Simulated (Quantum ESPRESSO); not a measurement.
**Monolayer T-CdBr2, strain +3 %: surface electronic structure**

Aim: the bands that angle-resolved photoemission would see on monolayer T-CdBr2, strain +3 %, and the vacuum level. Spin–orbit coupling is left out of the bands unless a step names it.

Main program and level: Quantum ESPRESSO 7.5; DFT, PBEsol, plane waves, ultrasoft GBRV pseudopotentials, scalar-relativistic.

## 1. The starting structure

The cell holds 3 atoms: 2 Br and 1 Cd. Its edges and angles: a = 4.069 Å, b = 4.069 Å, c = 18.112 Å, α = 90.0°, β = 90.0°, γ = 120.0°. It derives from CdBr2. How the cell was made: sheets cut from a layered crystal; 1 sheet; biaxial strain (%): 3. Regions: L1, 1 atom (1 Br); L2, 1 atom (1 Cd); L3, 1 atom (1 Br). Vacuum lies along c.

Coordinates:

```cif
data_structure
_symmetry_space_group_name_H-M 'P 1'
_symmetry_Int_Tables_number 1
_cell_length_a 4.0685
_cell_length_b 4.0685
_cell_length_c 18.1117
_cell_angle_alpha 90.000
_cell_angle_beta 90.000
_cell_angle_gamma 120.000
_cell_volume 259.63
loop_
_atom_site_label
_atom_site_type_symbol
_atom_site_fract_x
_atom_site_fract_y
_atom_site_fract_z
_atom_site_occupancy
Br1 Br 0.33333 0.66667 0.58590 1
Cd2 Cd 0.66667 0.33333 0.50000 1
Br3 Br 0.00000 0.00000 0.41410 1
```

## 2. Relaxation

The cut or typed positions aren't at rest, and spectra shift with geometry, so the relaxation comes first. A dispersion term is on.

File relax.in:

```
&control
  calculation = 'relax'
  prefix = 'pes'
  outdir = './tmp'
  pseudo_dir = './pp'
  tprnfor = .true.
  nstep = 45
  forc_conv_thr = 0.00117
/
&system
  ibrav = 0
  nat = 3
  ntyp = 2
  ecutwfc = 40.0
  ecutrho = 200.0
  occupations = 'smearing'
  nbnd = 21
  smearing = 'fd'
  degauss = 0.00147
  vdw_corr = 'dft-d3'
  dftd3_version = 4
/
&electrons
  conv_thr = 1.8e-08
  mixing_beta = 0.3
  electron_maxstep = 120
  mixing_mode = 'local-TF'
/
&ions
/
ATOMIC_SPECIES
Br 79.9040 br_pbesol_v1.4.uspp.F.UPF
Cd 112.4140 cd_pbesol_v1.uspp.F.UPF
CELL_PARAMETERS angstrom
 4.068500000 0.000000000 0.000000000
 -2.034250000 3.523424355 0.000000000
 0.000000000 0.000000000 18.111666667
ATOMIC_POSITIONS crystal
Br 0.333333333 0.666666667 0.585902273
Cd 0.666666667 0.333333333 0.500000000
Br 0.000000000 0.000000000 0.414097727
K_POINTS automatic
6 6 1 0 0 0
```

Launch:

```sh
$ OMP_NUM_THREADS=1 mpirun -n 4 pw.x -nk 4 -in relax.in > relax.out
```

The program printed:

```text
Program PWSCF v.7.5 starts

     This program is part of the open-source Quantum ESPRESSO suite
     for quantum simulation of materials; please cite
         "P. Giannozzi et al., J. Phys.:Condens. Matter 21 395502 (2009);
         "P. Giannozzi et al., J. Phys.:Condens. Matter 29 465901 (2017);
         "P. Giannozzi et al., J. Chem. Phys. 152 154105 (2020);
          URL
     in publications or presentations arising from this work. More details at

     Parallel version (MPI & OpenMP), running on       4 processor cores
     Number of MPI processes:                 4
     Threads/MPI process:                     1

     MPI processes distributed on     1 nodes
     47039 MiB available memory on the printing compute node when the environment starts

     Current dimensions of program PWSCF are:
     Max number of different atomic species (ntypx) = 10
     Max number of k-points (npk) =  40000
     Max angular momentum in pseudopotentials (lmaxx) =  4
     Message from routine setup:
     using ibrav=0 with symmetry is DISCOURAGED, use correct ibrav instead

     K-points division:     npool     =       4
     Subspace diagonalization in iterative solution of the eigenvalue problem:
     a serial algorithm will be used

     G-vector sticks info
     --------------------
     sticks:   dense  smooth     PW     G-vecs:    dense   smooth      PW
     Sum         817     649    199                83771    59957    9705

     Using Slab Decomposition

     bravais-lattice index     =            0
     lattice parameter (alat)  =       7.6884  a.u.
     unit-cell volume          =    1752.0814 (a.u.)^3
     number of atoms/cell      =            3
     number of atomic types    =            2
     number of electrons       =        26.00
     number of Kohn-Sham states=           21
     kinetic-energy cutoff     =      40.0000  Ry
     charge density cutoff     =     200.0000  Ry
     scf convergence threshold =      1.8E-08
     mixing beta               =       0.3000
     number of iterations used =            8  local-TF  mixing
     energy convergence thresh.=      1.0E-04
     force convergence thresh. =      1.2E-03
     Exchange-correlation= SLA  PW   PSX  PSC
                           (   1   4  10   8   0   0   0)
     nstep                     =           45

     celldm(1)=   7.688351  celldm(2)=   0.000000  celldm(3)=   0.000000
     celldm(4)=   0.000000  celldm(5)=   0.000000  celldm(6)=   0.000000

     crystal axes: (cart. coord. in units of alat)
               a(1) = (   1.000000   0.000000   0.000000 )
               a(2) = (  -0.500000   0.866025   0.000000 )
               a(3) = (   0.000000   0.000000   4.451682 )

     reciprocal axes: (cart. coord. in units 2 pi/alat)
               b(1) = (  1.000000  0.577350 -0.000000 )
               b(2) = (  0.000000  1.154701  0.000000 )
               b(3) = (  0.000000 -0.000000  0.224634 )

     PseudoPot. # 1 for Br read from file:
     ./pp/br_pbesol_v1.4.uspp.F.UPF
     Pseudo is Ultrasoft + core correction, Zval =  7.0
     Generated by new atomic code, or converted to UPF format
     Using radial grid of  879 points,  6 beta functions with:
                l(1) =   0
                l(2) =   0
                l(3) =   1
                l(4) =   1
                l(5) =   2
                l(6) =   2
     Q(r) pseudized with  8 coefficients,  rinner =    1.200   1.200   1.200
                                                       1.200   1.200

     PseudoPot. # 2 for Cd read from file:
     ./pp/cd_pbesol_v1.uspp.F.UPF
     Pseudo is Ultrasoft + core correction, Zval = 12.0
     Generated by new atomic code, or converted to UPF format
     Using radial grid of  889 points,  6 beta functions with:
                l(1) =   0
                l(2) =   0
                l(3) =   1
                l(4) =   1
                l(5) =   2
                l(6) =   2
     Q(r) pseudized with  6 coefficients,  rinner =    1.000   1.000   1.000
                                                       1.000   1.000

     atomic species   valence    mass     pseudopotential
     Br                7.00    79.90400     Br( 1.00)
     Cd               12.00   112.41400     Cd( 1.00)

     12 Sym. Ops., with inversion, found ( 6 have fractional translation)

   Cartesian axes

     site n.     atom                  positions (alat units)
         1        Br     tau(   1) = (  -0.0000000   0.5773503   2.6082504  )
         2        Cd     tau(   2) = (   0.5000000   0.2886751   2.2258408  )
         3        Br     tau(   3) = (   0.0000000   0.0000000   1.8434312  )

     --------------------------------------------
     DFT-D3 Dispersion Correction (3-body terms):
     --------------------------------------------
       Reference C6 values for interpolation:

         atom   Coordination number   C6
         Br         0.000           334.26
         Br         0.997           338.48
         Cd         0.000           936.38
         Cd         1.954           526.90

       Values used:

         atom   Coordination number  R0_AB[au]  C6      C8
         Br         2.830            3.181    338.47  21401.43
         Cd         5.533            3.271    526.90  49267.81
         Br         2.830            3.181    338.47  21401.43

         Molecular C6 ( Ry / a.u.^6 ) =      3557.67

     number of k points=     7  Fermi-Dirac smearing, width (Ry)=  0.0015
                       cart. coord. in units 2pi/alat
        k(    1) = (   0.0000000   0.0000000   0.0000000), wk =   0.0555556
        k(    2) = (   0.0000000   0.1924501   0.0000000), wk =   0.3333333
        k(    3) = (   0.0000000   0.3849002   0.0000000), wk =   0.3333333
        k(    4) = (   0.0000000  -0.5773503   0.0000000), wk =   0.1666667
        k(    5) = (   0.1666667   0.2886751   0.0000000), wk =   0.3333333
        k(    6) = (   0.1666667   0.4811252   0.0000000), wk =   0.6666667
        k(    7) = (   0.3333333   0.5773503   0.0000000), wk =   0.1111111

     Dense  grid:    83771 G-vectors     FFT dimensions: (  36,  36, 160)

     Smooth grid:    59957 G-vectors     FFT dimensions: (  36,  36, 144)

     Estimated max dynamical RAM per process >     128.44 MB

     Estimated total dynamical RAM >     452.41 MB

     Check: negative core charge=   -0.000001

     Initial potential from superposition of free atoms

     starting charge      25.4999, renormalised to      26.0000

     negative rho (up, down):  2.158E-02 0.000E+00
     Starting wfcs are   17 randomized atomic wfcs +    4 random wfcs

     total cpu time spent up to now is        1.0 secs

[...]
iteration # 11     ecut=    40.00 Ry     beta= 0.30
     Davidson diagonalization with overlap
     ethr =  3.05E-12,  avg # of iterations =  2.0

     negative rho (up, down):  2.143E-02 0.000E+00

     total cpu time spent up to now is       97.5 secs

     End of self-consistent calculation

[...]
k = 0.0000-0.5774 0.0000 (  7482 PWs)   bands (ev):

[...]
k = 0.1667 0.4811 0.0000 (  7499 PWs)   bands (ev):

[...]
k = 0.3333 0.5774 0.0000 (  7494 PWs)   bands (ev):

[...]
5.0685   5.3980   5.8226   5.8226   6.2906

     the Fermi energy is    -2.5312 ev

!    total energy              =    -195.72714831 Ry
     estimated scf accuracy    <          3.0E-10 Ry
     smearing contrib. (-TS)   =       0.00000000 Ry
     internal energy E=F+TS    =    -195.72714831 Ry

     The total energy is F=E-TS. E is the sum of the following terms:
     one-electron contribution =    -590.54556094 Ry
     hartree contribution      =     305.03033611 Ry
     xc contribution           =     -78.39120433 Ry
     ewald contribution        =     168.21298143 Ry
     DFT-D3 Dispersion         =      -0.03370058 Ry

     convergence has been achieved in  11 iterations

     negative rho (up, down):  2.143E-02 0.000E+00

     Forces acting on atoms (cartesian axes, Ry/au):

     atom    1 type  1   force =     0.00000000    0.00000000    0.00006412
     atom    2 type  2   force =     0.00000000    0.00000000    0.00000000
     atom    3 type  1   force =     0.00000000    0.00000000   -0.00006412

     Total force =     0.000091     Total SCF correction =     0.000049
     SCF correction compared to forces is large: reduce conv_thr to get better values
     Energy error            =      1.2E-04 Ry
     Gradient error          =      6.4E-05 Ry/Bohr

     number of scf cycles    =   6
     number of bfgs steps    =   5

     energy             old  =    -195.7270325852 Ry
     energy             new  =    -195.7271483132 Ry

     CASE: energy            _new < energy            _old

     new trust radius        =       0.0005887209 bohr
     new conv_thr            =       0.0000000002 Ry

ATOMIC_POSITIONS (crystal)
Br               0.3333333330        0.6666666670        0.5830012731
Cd               0.6666666670        0.3333333330        0.5000000000
Br              -0.0000000000       -0.0000000000        0.4169987269

     XML data file
     NEW-OLD atomic charge density approx. for the potential

     negative rho (up, down):  2.143E-02 0.000E+00

     total cpu time spent up to now is       98.1 secs

     per-process dynamical memory:    69.5 Mb

     Self-consistent Calculation

     iteration #  1     ecut=    40.00 Ry     beta= 0.30
     Davidson diagonalization with overlap
     ethr =  1.00E-06,  avg # of iterations =  2.0

     Threshold (ethr) on eigenvalues was too large:
     Diagonalizing with lowered threshold

     Davidson diagonalization with overlap
     ethr =  2.78E-09,  avg # of iterations =  5.0

     negative rho (up, down):  2.143E-02 0.000E+00

     total cpu time spent up to now is      100.5 secs

     total energy              =    -195.72714834 Ry
     estimated scf accuracy    <          2.9E-09 Ry

     iteration #  2     ecut=    40.00 Ry     beta= 0.30
     Davidson diagonalization with overlap
     ethr =  1.11E-11,  avg # of iterations =  7.4

     negative rho (up, down):  2.143E-02 0.000E+00

     total cpu time spent up to now is      102.3 secs

     total energy              =    -195.72714835 Ry
     estimated scf accuracy    <          2.4E-09 Ry

     iteration #  3     ecut=    40.00 Ry     beta= 0.30
     Davidson diagonalization with overlap
     ethr =  9.21E-12,  avg # of iterations =  1.0

     negative rho (up, down):  2.142E-02 0.000E+00

     total cpu time spent up to now is      103.7 secs

     total energy              =    -195.72714835 Ry
     estimated scf accuracy    <          1.5E-09 Ry

     iteration #  4     ecut=    40.00 Ry     beta= 0.30
     Davidson diagonalization with overlap
     ethr =  5.86E-12,  avg # of iterations =  1.4

     negative rho (up, down):  2.143E-02 0.000E+00

     total cpu time spent up to now is      104.6 secs

     End of self-consistent calculation

          k = 0.0000 0.0000 0.0000 (  7563 PWs)   bands (ev):

[...]
3.2258   4.0970   4.1161   4.1161   5.1739

          k = 0.0000 0.1925 0.0000 (  7477 PWs)   bands (ev):

[...]
3.4876   3.6453   4.5249   4.6425   5.2987

          k = 0.0000 0.3849 0.0000 (  7476 PWs)   bands (ev):

[...]
4.1787   4.7455   4.9616   5.1015   5.3316

          k = 0.0000-0.5774 0.0000 (  7482 PWs)   bands (ev):

   -16.9016 -16.8930 -10.5036 -10.4286 -10.2627 -10.1717 -10.1340  -7.2487
    -6.4256  -5.2020  -4.9990  -3.9593  -3.8525   0.0451   2.3661   4.4382
     4.6197   4.9738   5.7308   5.7706   6.0034

          k = 0.1667 0.2887 0.0000 (  7466 PWs)   bands (ev):

   -17.1167 -16.8549 -10.5031 -10.4060 -10.3155 -10.2867 -10.2305  -6.9129
    -5.5212  -5.3109  -4.5139  -4.1403  -3.9707   0.5463   3.0532   3.1254
     4.0128   4.1382   4.9326   5.0788   5.2878

          k = 0.1667 0.4811 0.0000 (  7499 PWs)   bands (ev):

   -16.9376 -16.8576 -10.4639 -10.3756 -10.2682 -10.2205 -10.1832  -7.1768
    -6.1584  -5.5425  -5.0333  -4.1398  -3.9169   0.4810   3.1062   4.1304
     4.7563   4.8783   5.2811   5.7079   5.9171

          k = 0.3333 0.5774 0.0000 (  7494 PWs)   bands (ev):

   -16.8674 -16.8674 -10.3604 -10.3604 -10.2468 -10.2468 -10.2249  -7.1971
    -5.9136  -5.9136  -5.5060  -4.0664  -4.0664   0.7233   3.9514   3.9514
     5.0684   5.3984   5.8229   5.8229   6.2900

     the Fermi energy is    -2.5314 ev

!    total energy              =    -195.72714835 Ry
     estimated scf accuracy    <          6.5E-11 Ry
     smearing contrib. (-TS)   =       0.00000000 Ry
     internal energy E=F+TS    =    -195.72714835 Ry

     The total energy is F=E-TS. E is the sum of the following terms:
     one-electron contribution =    -590.49499490 Ry
     hartree contribution      =     305.00507771 Ry
     xc contribution           =     -78.39099819 Ry
     ewald contribution        =     168.18746603 Ry
     DFT-D3 Dispersion         =      -0.03369901 Ry

     convergence has been achieved in   4 iterations

     negative rho (up, down):  2.143E-02 0.000E+00

     Forces acting on atoms (cartesian axes, Ry/au):

     atom    1 type  1   force =     0.00000000    0.00000000   -0.00000062
     atom    2 type  2   force =     0.00000000    0.00000000    0.00000000
     atom    3 type  1   force =     0.00000000    0.00000000    0.00000062

     Total force =     0.000001     Total SCF correction =     0.000017
     SCF correction compared to forces is large: reduce conv_thr to get better values
     Energy error            =      3.7E-08 Ry
     Gradient error          =      6.2E-07 Ry/Bohr

     bfgs converged in   7 scf cycles and   6 bfgs steps
     (criteria: energy <  1.0E-04 Ry, force <  1.2E-03 Ry/Bohr)

     End of BFGS Geometry Optimization

     Final energy             =    -195.7271483502 Ry

     File ./tmp/pes.bfgs deleted, as requested
Begin final coordinates

ATOMIC_POSITIONS (crystal)
Br               0.3333333330        0.6666666670        0.5830012731
Cd               0.6666666670        0.3333333330        0.5000000000
Br              -0.0000000000       -0.0000000000        0.4169987269
End final coordinates

     XML data file, charge density, pseudopotentials, collected wavefunctions

     Called by init_run:

     Called by electrons:

     Called by c_bands:

     Called by *egterg:

     Called by h_psi:
                                        0.00s GPU  (     737 calls)

     General routines

     Parallel routines

=------------------------------------------------------------------------------=
   JOB DONE.
=------------------------------------------------------------------------------=
```

Elapsed: 1.8 min, on 4 MPI ranks of Arm Neoverse V1, shared host.

Step by step:

```
step  energy less that of the first step (eV)  largest force (eV/Å)
   1                                   0.0000                0.2757
   2                                  -0.0029                0.2426
   3                                  -0.0058                0.2116
   4                                  -0.0093                0.1641
   5                                  -0.0129                0.0911
   6                                  -0.0144                0.0016
   7                                  -0.0144                0.0000
```

The atoms that moved most (Å):

```
atom     dx     dy      dz  length
 Br1  0.000  0.000  -0.053   0.053
 Br3  0.000  0.000   0.053   0.053
```

The relaxed structure:

```xyz
3
Lattice="4.0685 0.0000 0.0000 -2.0343 3.5234 0.0000 0.0000 0.0000 18.1117" Properties=species:S:1:pos:R:3
Br    0.0000    2.3489   10.5591
Cd    2.0343    1.1745    9.0558
Br    0.0000    0.0000    7.5525
```

Numbers from this step:

```
free energy       : -2663.0035 eV
Fermi energy      : -2.531 eV
gap on the k-mesh : 3.250 eV
```

The relaxation ends 4.8 meV an atom lower, with a largest force of 1.6e-5 eV/Å.

(Part 1 of 4 ends here.)

[Logs are printed without paths, hosts, clocks, repeated set-up lines and the standing remarks that a program may print on its own settings, such as how far it seeks lower states.]

[Hosts, paths, dates, database ids (printed as entryN), source tags and the programs' standing remarks are cut or masked in the printed files.]

[Maps of the electrostatic potential energy from the unnamed code leave out the sawtooth potential of an applied field or a dipole correction, so their vacuum need not be flat; work functions include it.]
